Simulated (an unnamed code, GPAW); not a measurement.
# Bands by layer and vacuum level of the (001) face of WSi2 (12-atom slab), part 2 of 2

Aim: the bands that angle-resolved photoemission would see on the (001) face of WSi2 (12-atom slab), and the vacuum level. Spin–orbit coupling is left out of the bands unless a step names it.

The unnamed code and GPAW 26.7.0; DFT, PBE, plane-wave PAW, default files, scalar-relativistic.

So far, work function, upper face (eV): step 3 (relaxation) 4.49.

## 4. Layer-resolved bands, DOS and potential (continued)

Window up to 2.7 eV. Shell moments, by row:

| element | shell | occupied states an atom | centre of occupied part (eV) | rms width of occupied part (eV) | centre up to the window's top (eV) | rms width up to the window's top (eV) |
| --- | --- | --- | --- | --- | --- | --- |
| Si | 3s | 1.251 | -7.754 | 3.239 | -6.492 | 4.404 |
| Si | 3p | 2.589 | -4.61 | 2.941 | -3.429 | 3.599 |
| W | 6s | 0.549 | -7.949 | 3.546 | -6.515 | 4.776 |
| W | 6p* | 0.3434 | -3.808 | 2.912 | -1.715 | 3.585 |
| W | 5d | 5.42 | -3.285 | 2.393 | -2.114 | 2.997 |

Recipe: projected DOS times atomic cross section and asymmetry factor (linear light, 54.7° from the polarisation), occupied states only, Fermi edge at 300 K, a Lorentzian width of 0.2 eV growing by 0.03 eV per eV of binding energy, and a resolution of 0.45 eV. Each atom is damped by exp[−depth/(λ cos θ)], θ = 60° from the normal, λ from the universal curve. Curves are cut 10 eV under the photon energy, above any shell that the free atom's threshold puts out of reach, or at the lower edge of the window: 11.2 eV at 21.2 eV, 15.6 eV at 40.8 eV, 15.6 eV at 1253.6 eV, 15.6 eV at 1486.7 eV and 15.6 eV at 8047.8 eV. A star in tables and legends marks shells that hold the states left over by the projection (1.7 % of the filled ones), a stand-in for orbitals that the files don't project on. Matrix elements of the solid and inelastic losses aren't modelled, nor non-dipole terms, which matter above 3 keV.

How the area divides among the shells (%):

| shell | 21.2 eV | 40.8 eV | 1253.6 eV | 1486.7 eV | 8047.8 eV |
| --- | --- | --- | --- | --- | --- |
| Si 3s | 1.0 | 5.7 | 14.5 | 13.8 | 13.5 |
| Si 3p | 2.5 | 7.7 | 5.7 | 4.6 | 1.0 |
| W 6s | 0.0 | 0.1 | 1.3 | 1.4 | 5.1 |
| W 5d | 96.2 | 86.3 | 78.2 | 79.9 | 79.5 |

Cross sections used, in Mb an electron:

| shell | 21.2 eV | 40.8 eV | 1253.6 eV | 1486.7 eV | 8047.8 eV |
| --- | --- | --- | --- | --- | --- |
| Si 3s | 0.13 | 0.19 | 7.8e-4 | 5.3e-4 | 7.1e-6 |
| Si 3p | 0.15 | 0.14 | 1.5e-4 | 8.8e-5 | 2.4e-7 |
| W 6s | 0.033 | 0.013 | 3.2e-4 | 2.4e-4 | 1.2e-5 |
| W 5d | 5.5 | 1.7 | 0.0020 | 0.0015 | 1.9e-5 |

Regions along c: top from 19.1 to 26.3 Å, middle from 12.0 to 18.4 Å.

States with weight above 0.08 nearest the zero at M of the zone, within the window kept, -8.0 to 3.0 eV (levels that the program groups as degenerate share a row):

| E (eV) | weight, total | weight, top | weight, middle |
| --- | --- | --- | --- |
| -5.24 | 2.00 | 0.54 | 0.37 |
| -3.88 | 2.00 | 0.41 | 1.04 |
| -3.78 | 2.00 | 0.88 | 0.20 |
| -3.73 | 2.00 | 0.91 | 0.13 |
| -2.69 | 2.00 | 0.34 | 1.30 |
| -2.10 | 2.00 | 0.54 | 0.81 |
| -1.78 | 2.00 | 0.77 | 0.27 |
| -1.67 | 2.00 | 0.27 | 1.37 |
| 0.27 | 2.00 | 0.57 | 0.71 |
| 2.17 | 2.00 | 0.56 | 0.82 |

States with weight above 0.08 nearest the zero at Γ of the zone, within the window kept, -8.0 to 3.0 eV (levels that the program groups as degenerate share a row):

| E (eV) | weight, total | weight, top | weight, middle |
| --- | --- | --- | --- |
| -1.50 | 2.00 | 0.56 | 0.77 |
| -0.47 | 2.00 | 0.51 | 0.92 |
| 0.35 | 2.00 | 0.55 | 0.68 |
| 0.72 | 1.00 | 0.43 | 0.05 |
| 0.83 | 1.00 | 0.31 | 0.37 |
| 0.85 | 1.00 | 0.44 | 0.11 |
| 0.85 | 1.00 | 0.45 | 0.06 |
| 0.93 | 1.00 | 0.19 | 0.62 |
| 1.00 | 1.00 | 0.06 | 0.88 |
| 1.33 | 2.00 | 0.60 | 0.68 |

States with weight above 0.08 nearest the zero at X of the zone, within the window kept, -8.0 to 3.0 eV (levels that the program groups as degenerate share a row):

| E (eV) | weight, total | weight, top | weight, middle |
| --- | --- | --- | --- |
| -3.29 | 2.00 | 0.40 | 0.93 |
| -2.56 | 2.00 | 0.91 | 0.15 |
| -2.55 | 2.00 | 0.24 | 1.46 |
| -2.50 | 2.00 | 0.09 | 1.75 |
| -2.00 | 2.00 | 0.99 | 0.01 |
| -0.37 | 2.00 | 0.13 | 1.61 |
| -0.27 | 2.00 | 0.92 | 0.12 |
| -0.11 | 2.00 | 0.85 | 0.23 |
| 2.72 | 2.00 | 0.39 | 1.13 |
| 2.88 | 2.00 | 0.62 | 0.74 |

The largest force component on a free atom is 0.050 eV/Å, a little over the usual target of 0.03 eV/Å. At the Fermi level the DOS is 4.49 states/eV a cell, and on the broadened curves W 5d holds 63 % of the total there.

## 5. GPAW: core holes

This step: DFT, PBE, PAW datasets of GPAW, plane waves, scalar-relativistic (GPAW 26.7.0).

System of this step: Si2W. The cell holds 48 atoms: 32 Si and 16 W. Its edges and angles: a = 6.428 Å, b = 6.428 Å, c = 30.333 Å, α = 90.0°, β = 90.0°, γ = 90.0°. It derives from Si2W. How the cell was made: stoichiometric; both faces alike. Regions: L1, 4 atoms (4 Si); L2, 4 atoms (4 W); L3, 4 atoms (4 Si); mid, 8 atoms (8 Si); rest, 28 atoms (16 Si and 12 W). Vacuum lies along c.

Core holes in GPAW use datasets generated with one core electron removed, a separate route to the same levels.

Input file run.py:

```python
import json
import numpy as np
from ase import Atoms
from ase.parallel import paropen
from gpaw import GPAW, PW, FermiDirac, Mixer, MixerDif, setup_paths

setup_paths.insert(0, '.')
atoms = Atoms(['Si', 'Si', 'Si', 'Si', 'W', 'W', 'W', 'W', 'Si', 'Si', 'Si', 'Si', 'Si', 'Si', 'Si', 'Si', 'W', 'W', 'W', 'W', 'Si', 'Si', 'Si', 'Si', 'Si', 'Si', 'Si', 'Si', 'W', 'W', 'W', 'W', 'Si', 'Si', 'Si', 'Si', 'Si', 'Si', 'Si', 'Si', 'W', 'W', 'W', 'W', 'Si', 'Si', 'Si', 'Si'],
              cell=[[6.4276, 0.0, 0.0], [0.0, 6.4276, 0.0], [0.0, 0.0, 30.333415]],
              scaled_positions=[[0.25, 0.25, 0.73586], [0.25, 0.75, 0.73586], [0.75, 0.25, 0.73586], [0.75, 0.75, 0.73586], [0.5, 0.5, 0.693462], [0.5, 1.0, 0.693462], [1.0, 0.5, 0.693462], [1.0, 1.0, 0.693462], [0.25, 0.25, 0.651481], [0.25, 0.75, 0.651481], [0.75, 0.25, 0.651481], [0.75, 0.75, 0.651481], [0.5, 0.5, 0.608396], [0.5, 1.0, 0.608396], [1.0, 0.5, 0.608396], [1.0, 1.0, 0.608396], [0.25, 0.25, 0.564532], [0.25, 0.75, 0.564532], [0.75, 0.25, 0.564532], [0.75, 0.75, 0.564532], [0.5, 0.5, 0.521863], [0.5, 1.0, 0.521863], [1.0, 0.5, 0.521863], [1.0, 1.0, 0.521863], [0.25, 0.25, 0.478137], [0.25, 0.75, 0.478137], [0.75, 0.25, 0.478137], [0.75, 0.75, 0.478137], [0.5, 0.5, 0.435468], [0.5, 1.0, 0.435468], [1.0, 0.5, 0.435468], [1.0, 1.0, 0.435468], [0.25, 0.25, 0.391604], [0.25, 0.75, 0.391604], [0.75, 0.25, 0.391604], [0.75, 0.75, 0.391604], [0.5, 0.5, 0.348519], [0.5, 1.0, 0.348519], [1.0, 0.5, 0.348519], [1.0, 1.0, 0.348519], [0.25, 0.25, 0.306538], [0.25, 0.75, 0.306538], [0.75, 0.25, 0.306538], [0.75, 0.75, 0.306538], [0.5, 0.5, 0.26414], [0.5, 1.0, 0.26414], [1.0, 0.5, 0.26414], [1.0, 1.0, 0.26414]],
              pbc=(True, True, True))
params = dict(mode=PW(420),
              xc='PBE',
              kpts={'size': (6, 6, 1), 'gamma': True},
              occupations=FermiDirac(0.05),
              nbands=-11,
              maxiter=200,
              txt='gs.txt',
              mixer=Mixer(0.05, 8, 80))
atoms.calc = calc = GPAW(**params)
atoms.get_potential_energy()
ef = calc.get_fermi_level()
nk, ns = len(calc.get_ibz_k_points()), calc.get_number_of_spins()
out = dict(free=atoms.get_potential_energy(force_consistent=True), ef=ef, nel=calc.get_number_of_electrons(), cell=atoms.cell[:], frac=atoms.get_scaled_positions(wrap=False),
           eig=[[calc.get_eigenvalues(k, s) for k in range(nk)] for s in range(ns)], forces=atoms.get_forces(apply_constraint=False))
out['v'] = calc.get_electrostatic_potential().mean(axis=(0, 1))
out['site_potential'] = calc.get_atomic_electrostatic_potentials()
e0 = out['free'] + calc.get_reference_energy()
out['levels'] = {}
for i in [0, 4, 8, 20]:
    hole = atoms.copy()
    hole.calc = GPAW(**{**params, 'charge': -1, 'txt': f'hole{i}.txt', 'setups': {**params.get('setups', {}), i: 'hole' + params.get('setups', {}).get(atoms[i].symbol, '')}})
    out['levels'][i] = hole.get_potential_energy(force_consistent=True) + hole.calc.get_reference_energy() - e0
    with paropen('out.json', 'w') as f:
        json.dump(out, f, default=lambda a: a.tolist())
```

Command:

```bash
$ gpaw-setup -f PBE Si > setup.log
$ gpaw-setup -f PBE W > setup.log
$ gpaw-setup -f PBE --core-hole=4f,1.0 --name=hole W > setup.log
$ gpaw-setup -f PBE --core-hole=2p,1.0 --name=hole Si > setup.log
$ OMP_NUM_THREADS=1 mpirun -n 8 gpaw python run.py > run.log
```

The run was cut off at its time limit.

## 6. Outcome

| Property | Result |
| --- | --- |
| work function | 4.51 eV |
| states held at the top | 0.72 eV at Γ (43 % on each face); 0.85 eV at Γ (45 % on each face); -2.00 eV at X (49 % on each face) |

In words: The Fermi level of the (001) face of WSi2 (12-atom slab) lies 4.51 eV below the vacuum. 3 levels of weight over 0.3 between −3.0 and 3.0 eV at the labelled points keep to the outer layers (over 36 % in the top region, under 6 % in the middle), as surface states do; of these the nearest to the zero is at 0.72 eV (Γ), an empty state that only inverse or two-photon photoemission would see. At 21.2 eV the valence spectrum has its highest listed peaks within 10.8 eV at 0.4 eV (W 5d) and 2.3 eV (W 5d). At 1486.7 eV the valence spectrum has its highest listed peaks within 13 eV at 0.4 eV (W 5d) and 2.3 eV (W 5d). The shell named is the one with most of the intensity, cross sections included, not always the one with most states there. Spin–orbit coupling is left out, which matters for the heavy atoms here.

[Logs are printed without paths, hosts, clocks, repeated set-up lines and the standing remarks that a program may print on its own settings, such as how far it seeks lower states.]

[Hosts, paths, dates, database ids (printed as entryN), source tags and the programs' standing remarks are cut or masked in the printed files.]

[Maps of the electrostatic potential energy from the unnamed code leave out the sawtooth potential of an applied field or a dipole correction, so their vacuum need not be flat; work functions include it.]
